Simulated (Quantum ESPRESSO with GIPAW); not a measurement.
**19F and 67Zn NMR of ZnF2, calculated**

Aim: the magnetic shielding of every site in ZnF2.

Solid-state NMR of this phase has given these values. 19F isotropic shift -200.7 ppm, in “NMR parameters in alkali, alkaline earth and rare earth fluorides from first principle calculations” (2011; arXiv:1105.1645), quoting earlier work. Shifts are on the scales named with the reference lines below.

Method: DFT, PBE, plane-wave PAW (pslibrary 1.0.0 recipes), scalar-relativistic, GIPAW; a patched development version of the program, in Quantum ESPRESSO with GIPAW 8.0dev (patched build).

### 1. The starting structure

The structure is tetragonal, space group P4_2/mnm (No. 136). The conventional cell has a = 4.705 Å, b = 4.705 Å, c = 3.134 Å, α = 90.00°, β = 90.00°, γ = 90.00°. Zn has 6 F at 2.01 to 2.05 Å nearest. F has 3 Zn at 2.01 to 2.05 Å nearest. Farther neighbours and most contacts between anions are not listed.

The cell is an entry of the Crystallography Open Database.

A relaxation of the atoms beforehand (Quantum ESPRESSO with GIPAW) moved none by more than 0.003 Å.

### 2. Self-consistent run

GIPAW is a response on top of the ground state, so the wavefunctions come first. Their errors pass straight into the induced current, hence the tight threshold. No empty states are asked for: the response is solved without them. The mesh has a spacing of 0.29 Å⁻¹ at most. The PAW files were made with ld1.x from the pslibrary 1.0.0 recipes, with GIPAW reconstruction switched on (the recipe of F slightly mended, as the packaged one fails to give a sound file).

The input, scf.in:

```
&control
  calculation = 'scf'
  prefix = 'x'
  outdir = './tmp/'
  pseudo_dir = './'
/
&system
  ibrav = 0
  nat = 6
  ntyp = 2
  ecutwfc = 55
  ecutrho = 330
  nbnd = 26
/
&electrons
  conv_thr = 1.0d-10
  mixing_beta = 0.7
  electron_maxstep = 100
/
ATOMIC_SPECIES
  Zn 65.380 Zn.pbe-dn-kjpaw_psl.1.0.0-gipaw.UPF
  F 18.998 F.pbe-n-kjpaw_psl.1.0.0-gipaw.UPF
CELL_PARAMETERS angstrom
  4.70480000 0.00000000 0.00000000
  0.00000000 4.70480000 0.00000000
  0.00000000 0.00000000 3.13380000
ATOMIC_POSITIONS crystal
  Zn 0.50000000 0.50000000 0.50000000
  Zn 0.00000000 0.00000000 0.00000000
  F 0.80240000 0.19760000 0.50000000
  F 0.69760000 0.69760000 0.00000000
  F 0.19760000 0.80240000 0.50000000
  F 0.30240000 0.30240000 0.00000000
K_POINTS automatic
  5 5 7 1 1 1
```

Run with:

```console
$ mpirun -np 4 pw.x -nk 4 -in scf.in > scf.out
```

The log of the run:

```text
using ibrav=0 with symmetry is DISCOURAGED, use correct ibrav instead

     bravais-lattice index     =            0
     lattice parameter (alat)  =       8.8908  a.u.
     unit-cell volume          =     468.1125 (a.u.)^3
     number of atoms/cell      =            6
     number of atomic types    =            2
     number of electrons       =        52.00
     number of Kohn-Sham states=           26
     kinetic-energy cutoff     =      55.0000  Ry
     charge density cutoff     =     330.0000  Ry
     scf convergence threshold =      1.0E-10
     mixing beta               =       0.7000
     number of iterations used =            8  plain     mixing
     Exchange-correlation= SLA-PW-PBX-PBC
                           (   1   4   3   4   0   0   0)
[...]
Zn               12.00    65.38000     Zn( 1.00)
     F                 7.00    18.99800     F ( 1.00)

     16 Sym. Ops., with inversion, found ( 8 have fractional translation)
[...]
number of k points=    24
[...]
Dense  grid:    47287 G-vectors     FFT dimensions: (  54,  54,  36)

     Smooth grid:    25659 G-vectors     FFT dimensions: (  48,  48,  30)

     Check: negative core charge=   -0.000002

     Initial potential from superposition of free atoms

     starting charge      51.9926, renormalised to      52.0000
     Starting wfcs are   34 randomized atomic wfcs

     Self-consistent Calculation

     iteration #  1     ecut=    55.00 Ry     beta= 0.70
     Davidson diagonalization with overlap
     ethr =  1.00E-02,  avg # of iterations =  2.0

     total energy              =    -725.02635099 Ry
     estimated scf accuracy    <       0.56664619 Ry

     iteration #  2     ecut=    55.00 Ry     beta= 0.70
     Davidson diagonalization with overlap
     ethr =  1.09E-03,  avg # of iterations =  3.8

     total energy              =    -725.21559702 Ry
     estimated scf accuracy    <       0.33250527 Ry

     iteration #  3     ecut=    55.00 Ry     beta= 0.70
     Davidson diagonalization with overlap
     ethr =  6.39E-04,  avg # of iterations =  2.0

     total energy              =    -725.27155335 Ry
     estimated scf accuracy    <       0.00467056 Ry

[...]
total energy              =    -725.27432432 Ry
[...]
iteration # 11     ecut=    55.00 Ry     beta= 0.70
     Davidson diagonalization with overlap
     ethr =  2.27E-12,  avg # of iterations =  3.8

     total energy              =    -725.27432432 Ry
     estimated scf accuracy    <          1.9E-10 Ry

     iteration # 12     ecut=    55.00 Ry     beta= 0.70
     Davidson diagonalization with overlap
     ethr =  3.73E-13,  avg # of iterations =  2.4

     End of self-consistent calculation
     [one-electron energies left out]

!    total energy              =    -725.27432432 Ry
     total all-electron energy =     -7983.719356 Ry
     estimated scf accuracy    <          3.7E-11 Ry

     The total energy is the sum of the following terms:
     one-electron contribution =    -229.74280550 Ry
     hartree contribution      =     166.37705841 Ry
     xc contribution           =    -133.18726003 Ry
     ewald contribution        =    -293.25649456 Ry
     one-center paw contrib.   =    -235.46482265 Ry

     convergence has been achieved in  12 iterations
[...]
JOB DONE.
```

Run time: 21 s. Hardware: 4 MPI ranks of Arm Neoverse V1, shared host; peak memory 0.61 GiB.

It converged in 12 cycles to an estimated accuracy of 4e-11 Ry, on 24 irreducible k-points.

### 3. Shieldings

The job finds the current that a weak uniform field induces (applied as a long wave, q_gipaw) and the field that this current makes at each nucleus. On atoms with p or d valence electrons much of the paramagnetic part arises close to the nucleus, where the PAW partial waves rebuild the true states. pawproj makes the reconstruction use the PAW data sets' own projectors.

The input, nmr.in:

```
&inputgipaw
  job = 'nmr'
  prefix = 'x'
  tmp_dir = './tmp/'
  restart_mode = 'from_scratch'
  verbosity = 'low'
  q_gipaw = 0.01
  spline_ps = .true.
  conv_threshold = 1.0d-11
  use_nmr_macroscopic_shape = .false.
  pawproj(1) = .true.
  pawproj(2) = .true.
/
```

Run with:

```console
$ mpirun -np 4 gipaw.x -in nmr.in > nmr.out
```

The log of the run:

```text
[banner, memory and clock lines left out]
[a note of our patched build left out]

     Parallelizing q-star over 1 images

     IMPORTANT: XC functional enforced from input :
     Exchange-correlation= PBE
                           (   1   4   3   4   0   0   0)
     Any further DFT definition will be discarded
     Please, verify this is what you really want

     Check: negative core charge=   -0.000002
[...]
alpha_pv=     43.6106 eV

     spline_ps is .false., expect some extrapolation errors

     q-space interpolation up to    66.00 Rydberg

     GIPAW job: nmr
     NMR macroscopic correction: no
[...]
Computing the magnetic susceptibility     isolve=0    ethr=  0.1000E-10
     Starting from scratch
     k-point #    1 of    24      pool #  1    cpu time:       0.9
[...]
End of magnetic susceptibility calculation

     f-sum rule (1st term):
           -34.0156          0.0000          0.0000
             0.0000        -34.0156          0.0000
             0.0000          0.0000        -34.0494

     f-sum rule (2nd term):
            -1.5156          0.0000          0.0000
             0.0000         -1.5156          0.0000
             0.0000          0.0000         -1.4814

     f-sum rule (should be   -35.5213):
           -35.5312          0.0000          0.0000
             0.0000        -35.5312          0.0000
             0.0000          0.0000        -35.5309

[... susceptibilities left out ...]
     Contributions to the NMR chemical shifts: -------------------------------

     Macroscopic shape contribution in ppm:                    0.00
             0.0000          0.0000          0.0000
             0.0000          0.0000          0.0000
             0.0000          0.0000          0.0000

     Core contribution in ppm:

     Atom  1  Zn  pos: (  0.500000  0.500000  0.333043)  core sigma:        2275.73
     Atom  2  Zn  pos: (  0.000000  0.000000  0.000000)  core sigma:        2275.73
     Atom  3  F   pos: (  0.802400  0.197600  0.333043)  core sigma:         306.42
     Atom  4  F   pos: (  0.697600  0.697600  0.000000)  core sigma:         306.42
     Atom  5  F   pos: (  0.197600  0.802400  0.333043)  core sigma:         306.42
     Atom  6  F   pos: (  0.302400  0.302400  0.000000)  core sigma:         306.42

     Bare contribution in ppm:

     Atom  1  Zn  pos: (  0.500000  0.500000  0.333043)  bare sigma:          37.92
[...]
Atom  2  Zn  pos: (  0.000000  0.000000  0.000000)  bare sigma:          37.92
[...]
Atom  3  F   pos: (  0.802400  0.197600  0.333043)  bare sigma:          98.07
[...]
Atom  4  F   pos: (  0.697600  0.697600  0.000000)  bare sigma:          98.07
[...]
Atom  5  F   pos: (  0.197600  0.802400  0.333043)  bare sigma:          98.07
[...]
Atom  6  F   pos: (  0.302400  0.302400  0.000000)  bare sigma:          98.07
[...]
Diamagnetic contribution in ppm:

     Atom  1  Zn  pos: (  0.500000  0.500000  0.333043)  dia sigma:         216.15
[...]
Atom  2  Zn  pos: (  0.000000  0.000000  0.000000)  dia sigma:         216.15
[...]
Atom  3  F   pos: (  0.802400  0.197600  0.333043)  dia sigma:          42.98
[...]
Atom  4  F   pos: (  0.697600  0.697600  0.000000)  dia sigma:          42.98
[...]
Atom  5  F   pos: (  0.197600  0.802400  0.333043)  dia sigma:          42.98
[...]
Atom  6  F   pos: (  0.302400  0.302400  0.000000)  dia sigma:          42.98
[...]
Paramagnetic contribution in ppm:

     Atom  1  Zn  pos: (  0.500000  0.500000  0.333043)  para sigma:         971.27
[...]
Atom  2  Zn  pos: (  0.000000  0.000000  0.000000)  para sigma:         971.27
[...]
Atom  3  F   pos: (  0.802400  0.197600  0.333043)  para sigma:         226.80
[...]
Atom  4  F   pos: (  0.697600  0.697600  0.000000)  para sigma:         226.80
[...]
Atom  5  F   pos: (  0.197600  0.802400  0.333043)  para sigma:         226.80
[...]
Atom  6  F   pos: (  0.302400  0.302400  0.000000)  para sigma:         226.80
[...]
Paramagnetic US occ-occ contribution in ppm:

     Atom  1  Zn  pos: (  0.500000  0.500000  0.333043)  para_oo sigma:          -7.49
[...]
Atom  2  Zn  pos: (  0.000000  0.000000  0.000000)  para_oo sigma:          -7.49
[...]
Atom  3  F   pos: (  0.802400  0.197600  0.333043)  para_oo sigma:          -2.14
[...]
Atom  4  F   pos: (  0.697600  0.697600  0.000000)  para_oo sigma:          -2.14
[...]
Atom  5  F   pos: (  0.197600  0.802400  0.333043)  para_oo sigma:          -2.14
[...]
Atom  6  F   pos: (  0.302400  0.302400  0.000000)  para_oo sigma:          -2.14
[...]
Paramagnetic US L_R Q_R contribution in ppm:

     Atom  1  Zn  pos: (  0.500000  0.500000  0.333043)  para_lq sigma:       -1667.93
[...]
Atom  2  Zn  pos: (  0.000000  0.000000  0.000000)  para_lq sigma:       -1667.93
[...]
Atom  3  F   pos: (  0.802400  0.197600  0.333043)  para_lq sigma:        -326.72
[...]
Atom  4  F   pos: (  0.697600  0.697600  0.000000)  para_lq sigma:        -326.72
[...]
Atom  5  F   pos: (  0.197600  0.802400  0.333043)  para_lq sigma:        -326.72
[...]
Atom  6  F   pos: (  0.302400  0.302400  0.000000)  para_lq sigma:        -326.72
[...]
Total NMR chemical shifts in ppm: ---------------------------------------
     (adopting the Simpson convention for anisotropy and asymmetry)-----------

     Atom  1  Zn  pos: (  0.500000  0.500000  0.333043)  Total sigma:        1825.65
          1804.5368        -18.9550         -0.0000
           -18.9550       1804.5368          0.0000
            -0.0000          0.0000       1867.8740

     Zn      1    anisotropy:     63.34    eta:    0.8978
[...]
Atom  2  Zn  pos: (  0.000000  0.000000  0.000000)  Total sigma:        1825.65
[... its tensor is left out ...]
     Atom  3  F   pos: (  0.802400  0.197600  0.333043)  Total sigma:         345.40
           343.8939        -27.7531          0.0000
           -27.7531        343.8939         -0.0000
             0.0000         -0.0000        348.4153

     F       3    anisotropy:    -43.89    eta:    0.7940
[...]
Atom  4  F   pos: (  0.697600  0.697600  0.000000)  Total sigma:         345.40
[... its tensor is left out ...]
     Atom  5  F   pos: (  0.197600  0.802400  0.333043)  Total sigma:         345.40
[... its tensor is left out ...]
     Atom  6  F   pos: (  0.302400  0.302400  0.000000)  Total sigma:         345.40
[... its tensor is left out ...]
```

The job ended after 4.4 min (4 MPI ranks; peak memory 0.33 GiB; 17 min of CPU time).

The f-sum rule is met to 0.0099 of 35.5 (0.03 %). Converged shieldings require that this miss be small, but a small miss does not prove them.

From the symmetric part of each tensor, with principal values σ11 ≤ σ22 ≤ σ33: σ_iso is their mean, the span is σ33 − σ11 and the skew 3(σ_iso − σ22)/span. (gipaw.x prints an anisotropy in another convention.)

```
site  atom no.  atoms in cell  σ_iso (ppm)  span (ppm)   skew
  Zn         1              2         1826          82   0.08
   F         3              4        345.4        55.5  -0.16
```

The macroscopic shape term is switched off. For a spherical sample the valence susceptibility of this run would add about 9 ppm to every site, a rough estimate, since the susceptibility converges slowly and lacks part of the PAW terms. Differences within the crystal don't depend on it, but shieldings of different compounds can't be compared to better than a few ppm without it.

In this run the largest span is that of Zn (site symmetry mmm), with principal values 1786, 1823 and 1868 ppm.

How the isotropic values are made up (ppm). The core part is that of the free atom's core; bare is the current of the smooth valence states; the last two are what the PAW spheres add to the diamagnetic and the paramagnetic current:

```
site    core  bare  reconstruction, dia  reconstruction, para
  Zn  2275.7  37.9                216.1                -704.1
   F   306.4  98.1                 43.0                -102.1
```

67Zn also has a quadrupolar coupling here. It is not given: on PAW files the efg job of this gipaw.x leaves out the augmentation charge of neighbouring atoms and can miss by tens of per cent.

### 4. Sites, surroundings and shifts

Spectra are read against a reference compound, and shifts rise as shieldings fall. A slope other than one corrects for the functional's tendency to overstate or understate differences of shielding.

Shifts follow from reference lines fitted to measured solids with this functional and these files. 19F: δ = (115.2 − σ) / 1.188, zero at CFCl3, fitted to 6 measured values, from BaF2, CdF2, KF, LiF, MgF2 and NaF, with a scatter of 6.4 ppm r.m.s. (this compound left out) (CaF2 fall off this line, as semilocal functionals put their cations' empty d or f shells too low, and are left out), on σ without the shape term. Kinds of site that fitted badly were split off after the misses were seen, so the scatter is that of the points kept.

Covalently bonded atoms count as neighbours within 1.18 times the sum of their radii. Otherwise a cation's neighbours lie within 1.2 times its shortest bond (1.3 for large cations, each anion's radius taken off where they differ), and an anion's are the cations that count it.

```
site  atom no.  atoms in cell  surroundings     bonds (Å)  δ_iso (ppm)
  Zn         1              2          ZnF6  2.01 to 2.05            -
   F         3              4  bound to Zn3  2.01 to 2.05       -193.7
```

Simulated spectrum, 19F MAS at 30 kHz, 7.05 T (282.5 MHz), lines broadened by 2 ppm; rigid lattice, with dipolar and J couplings left out: a single narrow line at -193.7 ppm.

### 5. What the settings change

Each row names what was changed: another mesh tests the sampling of the zone; another functional shows how far the paramagnetic term hangs on the exchange-correlation form; another cutoff tests the basis.

Changes of σ_iso (ppm) against the run above (PBE, cutoffs 55 and 330 Ry, mesh 5×5×7, 19 min). Times are CPU times of pw.x and gipaw.x together, on 4 MPI ranks of Arm Neoverse V1, shared host; on a shared host they are rough. A run is marked as doubtful where the f-sum miss passes 0.015 electrons, or that much for each three atoms in larger cells (with Tl, Pb, Hg, Bi or Sn a third of that, or a mesh spacing over 0.26 Å⁻¹), or where the susceptibility is unphysically large.

```
                           run  CPU time  f-sum miss     Zn      F
                    mesh 6×6×9    25 min       0.010   -0.0   -0.1
                           LDA    18 min      0.0097  -47.1  -15.9
cutoffs 40 and 320 Ry (marked)    11 min       0.057   -0.5   +0.1
mesh 3×3×5 (coarse on purpose)   7.5 min      0.0043   +0.4   +3.6
                      Wu-Cohen    19 min      0.0097  -20.6   -6.6
```

The largest move is -47.1 ppm, on Zn, from LDA.

### 6. A run with a fault

For contrast, the same job on a spoilt input.

Changes to nmr.in since step 3:

```diff
@@ -6,3 +6,3 @@
   verbosity = 'low'
-  q_gipaw = 0.01
+  q_gipaw = 1
   spline_ps = .true.
```

The log of the run:

```text
[banner, memory and clock lines left out]
[a note of our patched build left out]

     Parallelizing q-star over 1 images

     IMPORTANT: XC functional enforced from input :
     Exchange-correlation= PBE
                           (   1   4   3   4   0   0   0)
     Any further DFT definition will be discarded
     Please, verify this is what you really want

     Check: negative core charge=   -0.000002
[...]
alpha_pv=     43.6106 eV

     spline_ps is .false., expect some extrapolation errors

     q-space interpolation up to    66.00 Rydberg

     GIPAW job: nmr
     NMR macroscopic correction: no
[...]
Computing the magnetic susceptibility     isolve=0    ethr=  0.1000E-10
     Starting from scratch
     k-point #    1 of    24      pool #  1    cpu time:       0.9
     ATTENTION: ik=   1  ibnd=  1  eigenvalues differ too much!
       -18.0368    -17.7490
     ATTENTION: ik=   1  ibnd=  2  eigenvalues differ too much!
       -17.3739    -17.7174
     ATTENTION: ik=   1  ibnd=  5  eigenvalues differ too much!
        -2.3133     -1.5988
[...]
Atom  4  F   pos: (  0.697600  0.697600  0.000000)  para_lq sigma:        -326.72
[...]
Atom  5  F   pos: (  0.197600  0.802400  0.333043)  para_lq sigma:        -326.72
[...]
Atom  6  F   pos: (  0.302400  0.302400  0.000000)  para_lq sigma:        -326.72
[...]
Total NMR chemical shifts in ppm: ---------------------------------------
     (adopting the Simpson convention for anisotropy and asymmetry)-----------

     Atom  1  Zn  pos: (  0.500000  0.500000  0.333043)  Total sigma:        1699.55
[...]
Zn      1    anisotropy:    -65.07    eta:    0.0645
[...]
Atom  2  Zn  pos: (  0.000000  0.000000  0.000000)  Total sigma:        1699.55
[...]
Atom  3  F   pos: (  0.802400  0.197600  0.333043)  Total sigma:          84.62
[...]
F       3    anisotropy:    -53.42    eta:    0.2973
[...]
Atom  4  F   pos: (  0.697600  0.697600  0.000000)  Total sigma:          84.62
[...]
Atom  5  F   pos: (  0.197600  0.802400  0.333043)  Total sigma:          84.62
[...]
Atom  6  F   pos: (  0.302400  0.302400  0.000000)  Total sigma:          84.62
[...]
```

Run time: 4.6 min. Hardware: 4 MPI ranks; peak memory 0.34 GiB.

The run ends without an error, but the fault (a field wave vector far too long) moves σ_iso of F by -260.8 ppm (both without the shape term); the f-sum rule is missed by 0.40 electrons. Its numbers are not to be used. The field is then no longer uniform over the cell, and the limit q → 0 is not reached.

### 7. Against experiment

```
                 quantity  site  measured  calculated  difference
19F isotropic shift (ppm)     F    -200.7      -193.7        +7.0
```

### 8. What came out

- 19F shift: -193.7 ppm
- 67Zn shielding without shape term: 1826 ppm

In words: 19F has one site (bound to Zn3), with isotropic shift -193.7 ppm. Verdict on the shifts: 19F good, missed by 7 ppm at most, 1.1 times the scatter of its line. Going to mesh 6×6×9 changes no isotropic shielding by more than 0.08 ppm, so the main run is converged in that respect. A higher cutoff was not carried through on these files. The cheaper run with mesh 3×3×5 takes about 40 % of the time and is off by 3.6 ppm on F. The largest change with the functional is 47.1 ppm in absolute shielding; part of that drops out once each functional has its own reference line. This build of gipaw.x prints that it is not audited and that its numbers are no references by themselves. It also reports spline_ps as false although the input sets it; why was not traced.

[Banner, clock, file and message-heading lines were taken out of the pw.x and gipaw.x logs.]

[Logs are printed without paths, hosts, clocks, repeated set-up lines and the standing remarks that a program may print on its own settings, such as how far it seeks lower states.]

[Hosts, paths, dates, database ids (printed as entryN), source tags and the programs' standing remarks are cut or masked in the printed files.]

[Where no reference line passes its bar on scatter, no shift is given, so a measured shift of this compound may stand uncompared.]
